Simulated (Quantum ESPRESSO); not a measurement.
# Band extrema and thermoelectric coefficients of AgCl (Chlorargyrite), part 3 of 4

Aim: where do the bands of AgCl (Chlorargyrite) have their extrema, how heavy are electrons and holes, and what Seebeck coefficient follows?

Quantum ESPRESSO 7.5; DFT LDA, scalar-relativistic, plane waves, PseudoDojo norm-conserving pseudopotentials.

So far, gap on the ground-state mesh (eV): step 2 (a first look on a coarse mesh) 0.612; step 3 (ground state) 0.613.

The database entry behind the starting cell differs from later determinations by our own check (an axis about 1.4 % short against later determinations), so it need not match the best structure at ambient conditions.

### 4. Bands over the whole zone

Transport needs the bands over the whole zone. They are solved at fixed density on 20×20×20 points, with empty bands.

Contents of nscf.in:

```
&CONTROL
  verbosity = 'high'
  calculation = 'nscf'
  prefix      = 'x'
  outdir      = './tmp'
  pseudo_dir  = './pseudo'
/
&SYSTEM
  nbnd = 21
  ibrav       = 0
  nat         = 2
  ntyp        = 2
  ecutwfc     = 86.0
  occupations = 'fixed'
/
&ELECTRONS
  diago_full_acc = .true.
  diago_thr_init = 1.0d-9
  conv_thr         = 1.0d-12
  mixing_beta      = 0.7
  electron_maxstep = 100
/
ATOMIC_SPECIES
 Ag    107.8682  Ag.upf
 Cl     35.4500  Cl.upf
CELL_PARAMETERS angstrom
     0.000000000    2.735000000    2.735000000
     2.735000000    0.000000000    2.735000000
     2.735000000    2.735000000    0.000000000
ATOMIC_POSITIONS crystal
 Ag     0.000000000   0.000000000   0.000000000
 Cl     0.500000000   0.500000000   0.500000000
K_POINTS automatic
 20 20 20 0 0 0
```

Command:

```
OMP_NUM_THREADS=1 mpirun -n 8 pw.x -nk 8 -in nscf.in > nscf.out
```

The program printed:

```text
[banner, memory and clock lines left out]
Program PWSCF v.7.5

     Atomic positions and unit cell read from directory:
     ./tmp/x.save/

     Message from routine setup:
     using ibrav=0 with symmetry is DISCOURAGED, use correct ibrav instead

     G-vector sticks info

     bravais-lattice index     =            0
     lattice parameter (alat)  =       7.3092  a.u.
     unit-cell volume          =     276.1205 (a.u.)^3
     number of atoms/cell      =            2
     number of atomic types    =            2
     number of electrons       =        26.00
     number of Kohn-Sham states=           21
     kinetic-energy cutoff     =      86.0000  Ry
     charge density cutoff     =     344.0000  Ry
     Exchange-correlation= SLA  PW   NOGX NOGC
                           (   1   4   0   0   0   0   0)

     celldm(1)=   7.309223  celldm(2)=   0.000000  celldm(3)=   0.000000
     celldm(4)=   0.000000  celldm(5)=   0.000000  celldm(6)=   0.000000

     crystal axes: (cart. coord. in units of alat)
               a(1) = (   0.000000   0.707107   0.707107 )
               a(2) = (   0.707107   0.000000   0.707107 )
               a(3) = (   0.707107   0.707107   0.000000 )

     reciprocal axes: (cart. coord. in units 2 pi/alat)
               b(1) = ( -0.707107  0.707107  0.707107 )
               b(2) = (  0.707107 -0.707107  0.707107 )
               b(3) = (  0.707107  0.707107 -0.707107 )

     PseudoPot. # 1 for Ag read from file:
     ./pseudo/Ag.upf
     Pseudo is Norm-conserving + core correction, Zval = 19.0
     Using radial grid of 1484 points,  6 beta functions with:
                l(1) =   0
                l(2) =   0
                l(3) =   1
                l(4) =   1
                l(5) =   2
                l(6) =   2

     PseudoPot. # 2 for Cl read from file:
     ./pseudo/Cl.upf
     Pseudo is Norm-conserving + core correction, Zval =  7.0
     Using radial grid of 1016 points,  6 beta functions with:
                l(1) =   0
                l(2) =   0
                l(3) =   1
                l(4) =   1
                l(5) =   2
                l(6) =   2

     atomic species   valence    mass     pseudopotential
     Ag               19.00   107.86820     Ag( 1.00)
     Cl                7.00    35.45000     Cl( 1.00)

     48 Sym. Ops., with inversion, found

   Cartesian axes

     site n.     atom                  positions (alat units)
         1        Ag     tau(   1) = (   0.0000000   0.0000000   0.0000000  )
         2        Cl     tau(   2) = (   0.7071068   0.7071068   0.7071068  )

   Crystallographic axes

     site n.     atom                  positions (cryst. coord.)
         1        Ag     tau(   1) = (  0.0000000  0.0000000  0.0000000  )
         2        Cl     tau(   2) = (  0.5000000  0.5000000  0.5000000  )

     number of k points=   256
                       cart. coord. in units 2pi/alat
        k(    1) = (   0.0000000   0.0000000   0.0000000), wk =   0.0002500
        k(    2) = (   0.0353553   0.0353553  -0.0353553), wk =   0.0020000
        k(    3) = (   0.0707107   0.0707107  -0.0707107), wk =   0.0020000
        k(    4) = (   0.1060660   0.1060660  -0.1060660), wk =   0.0020000
        k(    5) = (   0.1414214   0.1414214  -0.1414214), wk =   0.0020000
        k(    6) = (   0.1767767   0.1767767  -0.1767767), wk =   0.0020000
        [...]

                       cryst. coord.
        k(    1) = (   0.0000000   0.0000000   0.0000000), wk =   0.0002500
        k(    2) = (  -0.0000000  -0.0000000   0.0500000), wk =   0.0020000
        k(    3) = (  -0.0000000  -0.0000000   0.1000000), wk =   0.0020000
        k(    4) = (   0.0000000   0.0000000   0.1500000), wk =   0.0020000
        k(    5) = (  -0.0000000  -0.0000000   0.2000000), wk =   0.0020000
        k(    6) = (   0.0000000   0.0000000   0.2500000), wk =   0.0020000
        [...]

     Dense  grid:    29795 G-vectors     FFT dimensions: (  45,  45,  45)

     Dynamical RAM for                 wfc:       1.19 MB

     Dynamical RAM for     wfc (w. buffer):       1.19 MB

     Dynamical RAM for           str. fact:       0.91 MB

     Dynamical RAM for           local pot:       0.00 MB

     Dynamical RAM for          nlocal pot:       2.04 MB

     Dynamical RAM for                qrad:       2.98 MB

     Dynamical RAM for          rho,v,vnew:       3.45 MB

     Dynamical RAM for           G-vectors:       1.93 MB

     Dynamical RAM for          h,s,v(r/c):       0.08 MB

     Dynamical RAM for          <psi|beta>:       0.01 MB

     Dynamical RAM for                 psi:       2.38 MB

     Dynamical RAM for                hpsi:       2.38 MB

     Dynamical RAM for      wfcinit/wfcrot:       2.39 MB

     The potential is recalculated from file :
     ./tmp/x.save/charge-density

     Starting wfcs are   14 randomized atomic wfcs +    7 random wfcs

     Band Structure Calculation
     Davidson diagonalization with overlap

     Computing kpt #:     1  of    32 on this pool

     Computing kpt #:     2  of    32 on this pool

     Computing kpt #:     3  of    32 on this pool

     Computing kpt #:     4  of    32 on this pool

     Computing kpt #:     5  of    32 on this pool

     Computing kpt #:     6  of    32 on this pool

     Computing kpt #:     7  of    32 on this pool

     Computing kpt #:     8  of    32 on this pool

     Computing kpt #:     9  of    32 on this pool

     Computing kpt #:    10  of    32 on this pool

     Computing kpt #:    11  of    32 on this pool

     Computing kpt #:    12  of    32 on this pool

     Computing kpt #:    13  of    32 on this pool

     Computing kpt #:    14  of    32 on this pool

     Computing kpt #:    15  of    32 on this pool

     Computing kpt #:    16  of    32 on this pool

[...]
Computing kpt #:    25  of    32 on this pool

     Computing kpt #:    26  of    32 on this pool

     Computing kpt #:    27  of    32 on this pool

     Computing kpt #:    28  of    32 on this pool

     Computing kpt #:    29  of    32 on this pool

     Computing kpt #:    30  of    32 on this pool

     Computing kpt #:    31  of    32 on this pool

     Computing kpt #:    32  of    32 on this pool

     ethr =  1.00E-09,  avg # of iterations = 28.1

     End of band structure calculation

          k = 0.0000 0.0000 0.0000 (  3719 PWs)   bands (ev):

   -81.2086 -44.8041 -44.8041 -44.8041  -6.8018   5.8605   5.8605   5.8605
     5.9017   5.9017   6.0810   6.0810   6.0810   9.1685  19.1034  19.1034
    19.1034  20.5897  21.8111  21.8111  21.8111

          k = 0.0354 0.0354-0.0354 (  3707 PWs)   bands (ev):

   -81.2086 -44.8042 -44.8041 -44.8041  -6.7902   5.6497   5.6497   5.7018
     5.8744   5.8744   6.1195   6.3420   6.3420   9.3153  18.7588  19.0766
    19.0766  20.8470  21.1065  21.1065  21.8806

          k = 0.0707 0.0707-0.0707 (  3737 PWs)   bands (ev):

   -81.2086 -44.8044 -44.8041 -44.8041  -6.7562   5.3485   5.3485   5.3498
     5.9022   5.9022   6.1681   6.6825   6.6825   9.6966  18.0963  18.9384
    18.9384  20.5123  20.5123  21.0883  22.2821

          k = 0.1061 0.1061-0.1061 (  3731 PWs)   bands (ev):

   -81.2085 -44.8048 -44.8042 -44.8042  -6.7023   4.9133   5.0677   5.0677
     5.9462   5.9462   6.2188   7.0260   7.0260  10.2064  17.3846  18.5702
    18.5702  20.2571  20.2571  21.0801  23.0570

     [... levels at further points cut ...]
          k =-0.7071 0.3536 0.0000 (  3704 PWs)   bands (ev):

   -81.2084 -44.8065 -44.8065 -44.8056  -6.2248   4.0199   4.2191   4.2191
     6.3773   6.3773   6.4172   6.4226   7.2048  12.5799  16.2131  16.2131
    16.2922  21.8960  21.8960  23.1349  24.6725

     highest occupied, lowest unoccupied level (ev):     8.5558    9.1685

     XML data file, pseudopotentials, collected wavefunctions
```

Run time: 21 s. Hardware: 8 MPI ranks of Arm Neoverse V2, shared host; peak memory 0.08 GiB; 2.8 min of CPU time.

Numbers from this step:

```yaml
gap_on_the_band_mesh: 0.6126 eV
```

### 5. Effective masses

The curvature is taken from levels at small steps around each extremum, in 13 directions and at two step lengths.

bands.in, as its differences from nscf.in of step 4:

```diff
@@ -2,3 +2,3 @@
   verbosity = 'high'
-  calculation = 'nscf'
+  calculation = 'bands'
   prefix      = 'x'
@@ -32,3 +32,12 @@
  Cl     0.500000000   0.500000000   0.500000000
-K_POINTS automatic
- 20 20 20 0 0 0
+K_POINTS crystal
+ 106
+   0.000000000  0.000000000  0.000000000 1
+   0.000000000  0.003482310  0.003482310 1
+   0.003482310  0.000000000  0.003482310 1
+   0.003482310  0.003482310  0.000000000 1
+   0.002462365  0.002462365  0.004924730 1
+  -0.002462365  0.002462365  0.000000000 1
+   0.002462365  0.004924730  0.002462365 1
+  -0.002462365  0.000000000  0.002462365 1
+      [... 98 more points cut here ...]
```

Command:

```
OMP_NUM_THREADS=1 mpirun -n 8 pw.x -nk 8 -in bands.in > bands.out
```

The program printed:

```text
[banner, memory and clock lines left out]
Program PWSCF v.7.5

     Atomic positions and unit cell read from directory:
     ./tmp/x.save/

     Message from routine setup:
     using ibrav=0 with symmetry is DISCOURAGED, use correct ibrav instead

     G-vector sticks info

     bravais-lattice index     =            0
     lattice parameter (alat)  =       7.3092  a.u.
     unit-cell volume          =     276.1205 (a.u.)^3
     number of atoms/cell      =            2
     number of atomic types    =            2
     number of electrons       =        26.00
     number of Kohn-Sham states=           21
     kinetic-energy cutoff     =      86.0000  Ry
     charge density cutoff     =     344.0000  Ry
     Exchange-correlation= SLA  PW   NOGX NOGC
                           (   1   4   0   0   0   0   0)

     celldm(1)=   7.309223  celldm(2)=   0.000000  celldm(3)=   0.000000
     celldm(4)=   0.000000  celldm(5)=   0.000000  celldm(6)=   0.000000

     crystal axes: (cart. coord. in units of alat)
               a(1) = (   0.000000   0.707107   0.707107 )
               a(2) = (   0.707107   0.000000   0.707107 )
               a(3) = (   0.707107   0.707107   0.000000 )

     reciprocal axes: (cart. coord. in units 2 pi/alat)
               b(1) = ( -0.707107  0.707107  0.707107 )
               b(2) = (  0.707107 -0.707107  0.707107 )
               b(3) = (  0.707107  0.707107 -0.707107 )

     PseudoPot. # 1 for Ag read from file:
     ./pseudo/Ag.upf
     Pseudo is Norm-conserving + core correction, Zval = 19.0
     Using radial grid of 1484 points,  6 beta functions with:
                l(1) =   0
                l(2) =   0
                l(3) =   1
                l(4) =   1
                l(5) =   2
                l(6) =   2

     PseudoPot. # 2 for Cl read from file:
     ./pseudo/Cl.upf
     Pseudo is Norm-conserving + core correction, Zval =  7.0
     Using radial grid of 1016 points,  6 beta functions with:
                l(1) =   0
                l(2) =   0
                l(3) =   1
                l(4) =   1
                l(5) =   2
                l(6) =   2

     atomic species   valence    mass     pseudopotential
     Ag               19.00   107.86820     Ag( 1.00)
     Cl                7.00    35.45000     Cl( 1.00)

     48 Sym. Ops., with inversion, found

   Cartesian axes

     site n.     atom                  positions (alat units)
         1        Ag     tau(   1) = (   0.0000000   0.0000000   0.0000000  )
         2        Cl     tau(   2) = (   0.7071068   0.7071068   0.7071068  )

   Crystallographic axes

     site n.     atom                  positions (cryst. coord.)
         1        Ag     tau(   1) = (  0.0000000  0.0000000  0.0000000  )
         2        Cl     tau(   2) = (  0.5000000  0.5000000  0.5000000  )

     number of k points=   106
                       cart. coord. in units 2pi/alat
        k(    1) = (   0.0000000   0.0000000   0.0000000), wk =   0.0188679
        k(    2) = (   0.0049247  -0.0000000   0.0000000), wk =   0.0188679
        k(    3) = (  -0.0000000   0.0049247   0.0000000), wk =   0.0188679
        k(    4) = (   0.0000000  -0.0000000   0.0049247), wk =   0.0188679
        k(    5) = (   0.0034823   0.0034823  -0.0000000), wk =   0.0188679
        k(    6) = (   0.0034823  -0.0034823  -0.0000000), wk =   0.0188679
        [...]

                       cryst. coord.
        k(    1) = (   0.0000000   0.0000000   0.0000000), wk =   0.0188679
        k(    2) = (  -0.0000000   0.0034823   0.0034823), wk =   0.0188679
        k(    3) = (   0.0034823  -0.0000000   0.0034823), wk =   0.0188679
        k(    4) = (   0.0034823   0.0034823  -0.0000000), wk =   0.0188679
        k(    5) = (   0.0024624   0.0024624   0.0049247), wk =   0.0188679
        k(    6) = (  -0.0024624   0.0024624  -0.0000000), wk =   0.0188679
        [...]

     Dense  grid:    29795 G-vectors     FFT dimensions: (  45,  45,  45)

     Dynamical RAM for                 wfc:       1.19 MB

     Dynamical RAM for     wfc (w. buffer):       1.19 MB

     Dynamical RAM for           str. fact:       0.91 MB

     Dynamical RAM for           local pot:       0.00 MB

     Dynamical RAM for          nlocal pot:       2.04 MB

     Dynamical RAM for                qrad:       2.98 MB

     Dynamical RAM for          rho,v,vnew:       3.45 MB

     Dynamical RAM for           G-vectors:       1.93 MB

     Dynamical RAM for          h,s,v(r/c):       0.08 MB

     Dynamical RAM for          <psi|beta>:       0.01 MB

     Dynamical RAM for                 psi:       2.38 MB

     Dynamical RAM for                hpsi:       2.38 MB

     Dynamical RAM for      wfcinit/wfcrot:       2.39 MB

     The potential is recalculated from file :
     ./tmp/x.save/charge-density

     Starting wfcs are   14 randomized atomic wfcs +    7 random wfcs

     Band Structure Calculation
     Davidson diagonalization with overlap

     Computing kpt #:     1  of    14 on this pool

     Computing kpt #:     2  of    14 on this pool

     Computing kpt #:     3  of    14 on this pool

     Computing kpt #:     4  of    14 on this pool

     Computing kpt #:     5  of    14 on this pool

     Computing kpt #:     6  of    14 on this pool

     Computing kpt #:     7  of    14 on this pool

     Computing kpt #:     8  of    14 on this pool

     Computing kpt #:     9  of    14 on this pool

     Computing kpt #:    10  of    14 on this pool

     Computing kpt #:    11  of    14 on this pool

     Computing kpt #:    12  of    14 on this pool

     Computing kpt #:    13  of    14 on this pool

     Computing kpt #:    14  of    14 on this pool

     ethr =  1.00E-09,  avg # of iterations = 25.5

     End of band structure calculation

          k = 0.0000 0.0000 0.0000 (  3719 PWs)   bands (ev):

   -81.2086 -44.8041 -44.8041 -44.8041  -6.8018   5.8605   5.8605   5.8605
     5.9017   5.9017   6.0810   6.0810   6.0810   9.1685  19.1034  19.1034
    19.1034  20.5897  21.8111  21.8111  21.8111

          k = 0.0049-0.0000 0.0000 (  3719 PWs)   bands (ev):

   -81.2086 -44.8041 -44.8041 -44.8041  -6.8018   5.8597   5.8597   5.8605
     5.8947   5.9017   6.0819   6.0819   6.0875   9.1695  19.1016  19.1028
    19.1028  20.5920  21.7705  21.8122  21.8122

          k =-0.0000 0.0049 0.0000 (  3719 PWs)   bands (ev):

   -81.2086 -44.8041 -44.8041 -44.8041  -6.8018   5.8597   5.8597   5.8605
     5.8947   5.9017   6.0819   6.0819   6.0875   9.1695  19.1016  19.1028
    19.1028  20.5920  21.7705  21.8122  21.8122

          k = 0.0000-0.0000 0.0049 (  3719 PWs)   bands (ev):

   -81.2086 -44.8041 -44.8041 -44.8041  -6.8018   5.8597   5.8597   5.8605
     5.8947   5.9017   6.0819   6.0819   6.0875   9.1695  19.1016  19.1028
    19.1028  20.5920  21.7705  21.8122  21.8122

     [... levels at further points cut ...]
          k =-0.3251-0.3820 0.3251 (  3728 PWs)   bands (ev):

   -81.2084 -44.8078 -44.8047 -44.8047  -6.2782   2.8847   4.0731   4.0826
     6.2744   6.2832   6.6183   8.5073   8.5200  12.4699  14.9149  15.9063
    15.9808  21.6556  21.8378  22.2058  23.4630

     XML data file, pseudopotentials, collected wavefunctions
```

It took 10 s on 8 MPI ranks; peak memory 0.08 GiB.

Numbers from this step:

| Property | Result |
| --- | --- |
| gap | 0.6126 eV |
| least direct gap at the extrema | 3.087 eV |

Principal masses from central differences at 0.008 and 0.03 1/Å; none where several bands meet, where no mass tensor could be fitted or where the gap at the point is too small for a parabola; 0.04 and 0.08 1/Å away from Γ, extrapolated to zero step, since the plane-wave count jumps with k. Band extrema:

```
      band  point  k1  k2   k3  valleys in the zone  degeneracy  E - E_VBM (eV)  direct gap there (eV)  m1 (m_e)  m2 (m_e)  m3 (m_e)  DOS mass of one valley (m_e)  conductivity mass (m_e)  non-parabolicity (1/eV)
conduction      Γ   0   0    0                    1           1          0.6126                  3.087     0.246     0.246     0.246                         0.246                    0.246                        -
   valence      L   0   0  0.5                    4           2               0                  3.841         -         -         -                             -                        -                        -
```

Cartesian directions of the cell. Directional masses, by row:

```
      band  point  branch from the edge  offset from the edge (eV)  m along 100 (m_e)  m along 010 (m_e)  m along 001 (m_e)  m along 110 (m_e)  m along 101 (m_e)  m along 011 (m_e)  m along 111 (m_e)
conduction      Γ                     1                          0              0.246              0.246              0.246              0.246              0.246              0.246              0.246
   valence      L                     1                          0               5.78               5.78               5.78               1.19               1.08               1.08              0.675
   valence      L                     2                          0              0.332              0.332              0.332              0.541              0.363              0.363              0.492
```

The band alignment (eV, zero at the valence-band maximum):

```csv
,energy (eV)
conduction Γ,0.61
valence L,0.00
valence L,0.00
```

The refined gap is 0.613 eV, within a few meV of the value on the ground-state mesh.

(Part 3 of 4 ends here.)

[Launcher and loader lines and one remark on files are left out of these logs.]

[Logs are printed without paths, hosts, clocks, repeated set-up lines and the standing remarks that a program may print on its own settings, such as how far it seeks lower states.]

[Hosts, paths, dates, database ids (printed as entryN), source tags and the programs' standing remarks are cut or masked in the printed files.]
